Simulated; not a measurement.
# Monolayer T-MgI2: surface electronic structure, part 4 of 4

How far below the vacuum do the levels of monolayer T-MgI2 lie, and where along the normal do they sit?

DFT, PBEsol, plane-wave PAW, default files, scalar-relativistic (the session's first sound run).

So far, ionisation potential, upper face (eV): step 3 (relaxing the atoms) 6.28; step 4 (bands by layer) 6.28.

### Step 5. With spin–orbit coupling

This step: DFT, PBEsol, plane-wave PAW, default files, with spin-orbit coupling.

Spin–orbit coupling splits and shifts levels of heavy atoms, so the bands are solved again with spinors.

input.yaml

```yaml
crystal:
  lattice:
    - [4.0761962685, 0.0, 0.0]
    - [-2.0380981343, 3.5300895193, 0.0]
    - [0.0, 0.0, 18.44]
  atoms:
    - { symbol: I, position: [0.3333333333, 0.6666666667, 0.5910724151] }
    - { symbol: Mg, position: [0.0, 0.0, 0.5] }
    - { symbol: I, position: [0.6666666667, 0.3333333333, 0.4089275849] }
kpoints:
  mp_grid: { grid: [6, 6, 1] }
  band_path:
    path:
      - [0.3333333333333, 0.3333333333333, 0.0]
      - [0.0, 0.0, 0.0]
      - [0.5, 0.0, 0.0]
      - [0.3333333333333, 0.3333333333333, 0.0]
    npoints: 20
scf:
  occupations: { method: fermi_dirac, width: 0.02 }
  n_extra_bands: 16
hamiltonian:
  xc: pbesol
  pseudopotentials: { kind: paw_fr }
output:
  forces: true
  write_potential: true
  volumetric_format: []
  fatbands: true
magnetization:
  noncollinear: true
  spin_orbit: true
```

Command:

```console
dft run input.yaml --threads 2 --pin off --max-ram 4096MiB --backend cpu --events-out ev --progress --plain --runs-dir out
```

Numbers of over 12 decimals in the logs are rounded to 6 here.

What it wrote:

```text
[...]
non-collinear run that drives no moment, with spin-orbit: no starting moment large enough to seed its density (crystal.atoms[].spin), no starting occupations that ask for one, no magnetisation constraint and no magnetic field, so the semilocal B_xc is pinned to zero
Crystal: 3 atoms, lattice volume = 265.339 Å³
Basis set: ecut = 420 eV, 5161 PW (Γ), exchange–correlation on 60×60×250 points (8 copies of the dense FFT grid, shifted against one another)
Bands: 60, of which v1, the nominal top of the filled ones, is band 44 counted from 1 (43 counted from 0)
Symmetry: 12 space group operations + 12 with time reversal
[...]
k-points: 7 of 36
Projection manifold: j_resolved (fully-relativistic pseudo-atomic orbitals)
[...]
SCF iter   1: F=—  HF=-16785.915709 eV  |F-HF|=—  |Δ(HF+E_count)|=         —  Δρ=1.02e-2  dr2=4.77e-1  dr2_m=0.00e0 (ungated)  ethr=1.13e-3  |M|=0.00e0 ∫|m|=0.00e0 μB  |m|>n=0.0e0 m-floor=0.0e0 τ_xc=0.0e0  β_m=0.30  ⟨swp⟩=4.3  Hψ=1644  notcnv=0
[...]
spin=Noncollinear: Resta preconditioning applied to the charge; magnetization (m_x, m_y, m_z) channels mix plain (no charge-response kernel on spin).
SCF iter   2: F=—  HF=-16785.818423 eV  |F-HF|=—  |Δ(HF+E_count)|=   9.73e-2  Δρ=6.90e-3  dr2=1.93e-1  dr2_m=0.00e0 (ungated)  ethr=1.08e-3  |M|=0.00e0 ∫|m|=0.00e0 μB  |m|>n=0.0e0 m-floor=0.0e0 τ_xc=0.0e0  β_m=0.56  ⟨swp⟩=3.0  Hψ=288  notcnv=0
[...]
SCF iter   7: F=-16785.767571 eV  HF=-16785.767571 eV  |F-HF|=1.30e-8  |Δ(HF+E_count)|=   6.25e-7  Δρ=3.44e-6  dr2=4.43e-8  dr2_m=0.00e0 (ungated)  ethr=2.27e-10  |M|=0.00e0 ∫|m|=0.00e0 μB  |m|>n=0.0e0 m-floor=0.0e0 τ_xc=0.0e0  ⟨swp⟩=17.9  Hψ=1806  notcnv=0
SCF 1 converged in 7 iterations: F = -16785.767571 eV  dr2 = 4.43e-8
[...]
SCF converged after 7 iterations
Magnetization: |M| = 0.0000 μB,  M = (+0.0000, +0.0000, +0.0000) μB
Absolute magnetization: 0.0000 μB (∫|m|)
  site 0: m = (+0.0000, +0.0000, +0.0000) μB, |m| = 0.0000 μB  (R = 1.19 Å)
  site 1: m = (+0.0000, +0.0000, +0.0000) μB, |m| = 0.0000 μB  (R = 1.19 Å)
  site 2: m = (+0.0000, +0.0000, +0.0000) μB, |m| = 0.0000 μB  (R = 1.19 Å)
Free energy (F): -16785.767571 eV
[...]
Internal energy: -16785.767571 eV  (E = F + TS)
E sigma→0 (E₀):  -16785.767571 eV
Fermi energy:    -0.021072 eV
[...]
--- Forces (eV/Å), atoms counted from 1 ---
  atom   1  I      0.00000000     0.00000000     0.05145160
  atom   2  Mg     0.00000000     0.00000000     0.00000000
  atom   3  I     -0.00000000    -0.00000000    -0.05145160
  max |Σ_I F_I| component: 1.73e-18 eV/Å
--- Band table (eV; the first three rows and the last of 7) ---
  k-point 0: bands = [... 40 lower, -1.9208, -1.9208, -1.6221, -1.6221, 2.1360, 2.1360, 2.8731, 2.8731, ... 12 higher]
  k-point 1: bands = [... 40 lower, -2.3751, -2.3751, -1.9458, -1.9458, 2.8160, 2.8160, 3.4411, 3.4411, ... 12 higher]
  k-point 2: bands = [... 40 lower, -2.7988, -2.7988, -2.1963, -2.1963, 2.0756, 2.0756, 3.3629, 3.3629, ... 12 higher]
  k-point 6: bands = [... 40 lower, -2.9482, -2.9482, -2.8022, -2.8022, 2.3984, 2.3984, 4.2633, 4.2633, ... 12 higher]
```

Elapsed: 2.7 min, on 2 threads of Arm Neoverse V2, shared host; peak memory 1.3 GiB.

Numbers from this step:

```yaml
free_energy: -16785.7676 eV
fermi_energy: -0.02107 eV
gap_on_the_k_mesh: 3.224 eV
gap_on_the_path: 3.224 eV
least_direct_gap_on_the_path: 3.758 eV
valence_top_on_path: 0 eV
ionisation_potential_upper_face: 5.907 eV
upper_vacuum_level_less_the_lowest_empty_level_kohn_sham_affinity: 2.683 eV
ionisation_potential_lower_face: 5.907 eV
```

Electronic bands along the path, in eV, zero at the valence-band maximum; v1 is the highest filled band, c1 the lowest empty one:

| point | v4 | v3 | v2 | v1 |
| --- | --- | --- | --- | --- |
| K | -1.33 | -1.33 | -1.18 | -1.18 |
| halfway | -1.14 | -1.14 | -0.70 | -0.70 |
| Γ | -0.30 | -0.30 | 0.00 | 0.00 |
| halfway | -1.02 | -1.02 | -0.46 | -0.46 |
| M | -1.45 | -1.45 | -0.70 | -0.70 |
| halfway | -1.39 | -1.39 | -1.00 | -1.00 |
| K | -1.33 | -1.33 | -1.18 | -1.18 |

The two runs compared:

| quantity | this run | base run | difference |
| --- | --- | --- | --- |
| ionisation potential, upper face (eV) | 5.9073 | 6.2804 | -0.373 |
| upper vacuum level less the lowest empty level (Kohn–Sham affinity) (eV) | 2.6832 | 2.6931 | -0.00990 |
| gap on the k-mesh (eV) | 3.2241 | 3.5873 | -0.363 |

One result that differs is the gap on the k-mesh, 3.22 eV against 3.59 eV.

### Step 6. Density and potential on the grid

This step: DFT, PBEsol, plane-wave PAW, default files, scalar-relativistic.

The density, the localisation function and the potential are written on the grid, to look at the bonding.

input.yaml

```yaml
crystal:
  lattice:
    - [4.0761962685, 0.0, 0.0]
    - [-2.0380981343, 3.5300895193, 0.0]
    - [0.0, 0.0, 18.44]
  atoms:
    - { symbol: I, position: [0.3333333333, 0.6666666667, 0.5910724151] }
    - { symbol: Mg, position: [0.0, 0.0, 0.5] }
    - { symbol: I, position: [0.6666666667, 0.3333333333, 0.4089275849] }
kpoints:
  mp_grid: { grid: [6, 6, 1] }
scf:
  occupations: { method: fermi_dirac, width: 0.02 }
  n_extra_bands: 8
hamiltonian:
  xc: pbesol
  pseudopotentials: { kind: paw }
output:
  forces: true
  write_density: true
  write_potential: true
  elf: true
  volumetric_format: npy
```

What it wrote:

```text
[...]
Crystal: 3 atoms, lattice volume = 265.339 Å³
Basis set: ecut = 420 eV, 5161 PW (Γ), exchange–correlation on 60×60×250 points (8 copies of the dense FFT grid, shifted against one another)
Bands: 30, of which v1, the nominal top of the filled ones, is band 22 counted from 1 (21 counted from 0)
Symmetry: 12 space group operations
[...]
k-points: 7 of 36
[...]
SCF iter   1: F=—  HF=-16779.796172 eV  |F-HF|=—  |Δ(HF+E_count)|=         —  Δρ=1.36e-3  dr2=3.90e-3  ethr=1.77e-3  ⟨swp⟩=10.9  Hψ=1253  notcnv=0
[...]
SCF iter   8: F=-16779.796060 eV  HF=-16779.796060 eV  |F-HF|=1.08e-9  |Δ(HF+E_count)|=   4.41e-9  Δρ=2.90e-7  dr2=7.22e-10  ethr=1.19e-10  ⟨swp⟩=10.7  Hψ=1259  notcnv=0
SCF 1 converged in 8 iterations: F = -16779.796060 eV  dr2 = 7.22e-10
[...]
SCF converged after 8 iterations
[...]
Free energy (F): -16779.796060 eV
[...]
Internal energy: -16779.796060 eV  (E = F + TS)
E sigma→0 (E₀):  -16779.796060 eV
Fermi energy:    -0.203496 eV
[...]
--- Forces (eV/Å), atoms counted from 1 ---
  atom   1  I      0.00000000     0.00000000     0.03937411
  atom   2  Mg     0.00000000     0.00000000     0.00000000
  atom   3  I     -0.00000000    -0.00000000    -0.03937411
  max |Σ_I F_I| component: 4.63e-18 eV/Å
--- Band table (eV; the first three rows and the last of 7) ---
  k-point 0: bands = [... 18 lower, -2.2773, -2.2773, -1.9932, -1.9932, 2.1260, 2.8666, 3.9561, 4.0425, ... 4 higher]
  k-point 1: bands = [... 18 lower, -2.8847, -2.6985, -2.5916, -2.1026, 2.8099, 3.4375, 4.0930, 4.1787, ... 4 higher]
  k-point 2: bands = [... 18 lower, -3.7184, -3.0479, -2.7297, -2.3859, 2.0683, 3.3601, 3.8494, 4.8046, ... 4 higher]
  k-point 6: bands = [... 18 lower, -4.6568, -4.1593, -2.9277, -2.9277, 2.3994, 4.2883, 4.2883, 6.0168, ... 4 higher]
```

The job ended after 3.7 s (2 threads; peak memory 0.48 GiB; 5.2 s of CPU time).

Numbers from this step:

| Quantity | Value |
| --- | --- |
| free energy | -16779.7961 eV |
| Fermi energy | -0.2035 eV |
| gap on the k-mesh | 3.587 eV |
| ionisation potential, upper face | 6.280 eV |
| upper vacuum level less the lowest empty level (Kohn–Sham affinity) | 2.693 eV |
| ionisation potential, lower face | 6.280 eV |

Valence density in the ca plane at fractional y = 0.000, with atoms of Mg within 0.2 Å of it. It is the smooth field of the valence electrons, not physical close to the nuclei.

Values in units of 1e0 e/Å³, 5 rows by 16 columns, each cell a mean:
```
0.0 0.0 0.0 0.0 0.0 0.0 0.1 1.7 3.1 0.1 0.0 0.0 0.0 0.0 0.0 0.0
0.0 0.0 0.0 0.0 0.0 0.0 0.2 0.1 0.1 0.2 0.1 0.0 0.0 0.0 0.0 0.0
0.0 0.0 0.0 0.0 0.0 0.1 0.3 0.2 0.1 0.3 0.1 0.0 0.0 0.0 0.0 0.0
0.0 0.0 0.0 0.0 0.0 0.0 0.2 0.1 0.1 0.2 0.1 0.0 0.0 0.0 0.0 0.0
0.0 0.0 0.0 0.0 0.0 0.0 0.1 3.2 5.7 0.1 0.0 0.0 0.0 0.0 0.0 0.0
```
Columns run along c (18.4 Å), rows up along a (4.1 Å). Atoms in or near the plane, at fractional coordinates: Mg at (0.50, 0.00).

Electrostatic potential energy in the ca plane at fractional y = 0.000, with atoms of Mg within 0.2 Å of it. With pseudopotentials it is smooth inside the atoms' cores, unlike the true potential.

Ten even steps from '0' (-13 eV) to '9' (4 eV), each cell a mean:
```
99999999999999999985100037899999999999999999
99999999999999999886410257899999999999999999
99999999999999998777765677789999999999999999
99999999999999997556788875568999999999999999
99999999999999987546788875468999999999999999
99999999999999998667777776678999999999999999
99999999999999999887643567889999999999999999
99999999999999999986200047899999999999999999
99999999999999999985000027899999999999999999
```
Columns run along c (18.4 Å; values clipped at the 3rd and 97th percentile), rows up along a (4.1 Å). Atoms in or near the plane, at fractional coordinates: Mg at (0.50, 0.00).

ELF in the ca plane at fractional y = 0.000, with atoms of Mg within 0.2 Å of it. It is the smooth field of the valence electrons, not physical close to the nuclei.

Ten even steps from '0' (0.00) to '9' (0.75), each cell a mean:
```
00000000000000000011144301100000000000000000
00000000000000012454112135432100000000000000
00000000000001257898621489886410000000000000
00000000000002589999732599999731000000000000
00000000000013689999732599999741000000000000
00000000000002479999732599998631000000000000
00000000000000135677410267764210000000000000
00000000000000001232134113211000000000000000
00000000000000000010243401000000000000000000
```
Columns run along c (18.4 Å), rows up along a (4.1 Å). Atoms in or near the plane, at fractional coordinates: Mg at (0.50, 0.00).

### Step 7. Summary of results

```yaml
ionisation_potential: 6.28 eV
electron_affinity_kohn_sham: 2.69 eV
```

In words: The valence top of monolayer T-MgI2 lies 6.28 eV below the vacuum and the lowest empty level 2.69 eV without spin–orbit coupling (5.91 and 2.68 eV with it). The gap on the path is indirect, from Γ to M. The scalar-relativistic gap is 0.15 eV wider than in the crystal as given, the usual direction, since the bands that disperse along the stacking narrow in few sheets; relaxation of the sheet may add to it. At 21.2 eV the valence spectrum has its highest listed peaks within 9.85 eV at 0.8 eV (I 5p), 1.6 eV (I 5p) and 3.0 eV (I 5p). At 1486.7 eV the valence spectrum has its highest listed peaks within 13 eV at 0.8 eV (I 5p), 1.6 eV (I 5p), 3.1 eV (I 5p) and 11.4 eV (I 5s). The shell named is the one with most of the intensity, cross sections included, not always the one with most states there. In the main run, from 1486.7 eV towards hard X-rays the I 5s share grows by 12 points, as its cross section falls more slowly with photon energy than those of the shells it gains on. With spin-orbit coupling on, the ionisation potential moves from 6.28 to 5.91 eV. The affinity uses the Kohn–Sham gap, which is too small, so the true affinity is lower and the true ionisation potential usually higher.

[Logs are printed without paths, hosts, clocks, repeated set-up lines and the standing remarks that a program may print on its own settings, such as how far it seeks lower states.]

[Hosts, paths, dates, database ids (printed as entryN), source tags and the programs' standing remarks are cut or masked in the printed files.]

[Maps of the electrostatic potential energy from the program leave out the sawtooth potential of an applied field or a dipole correction, so their vacuum need not be flat; work functions include it.]
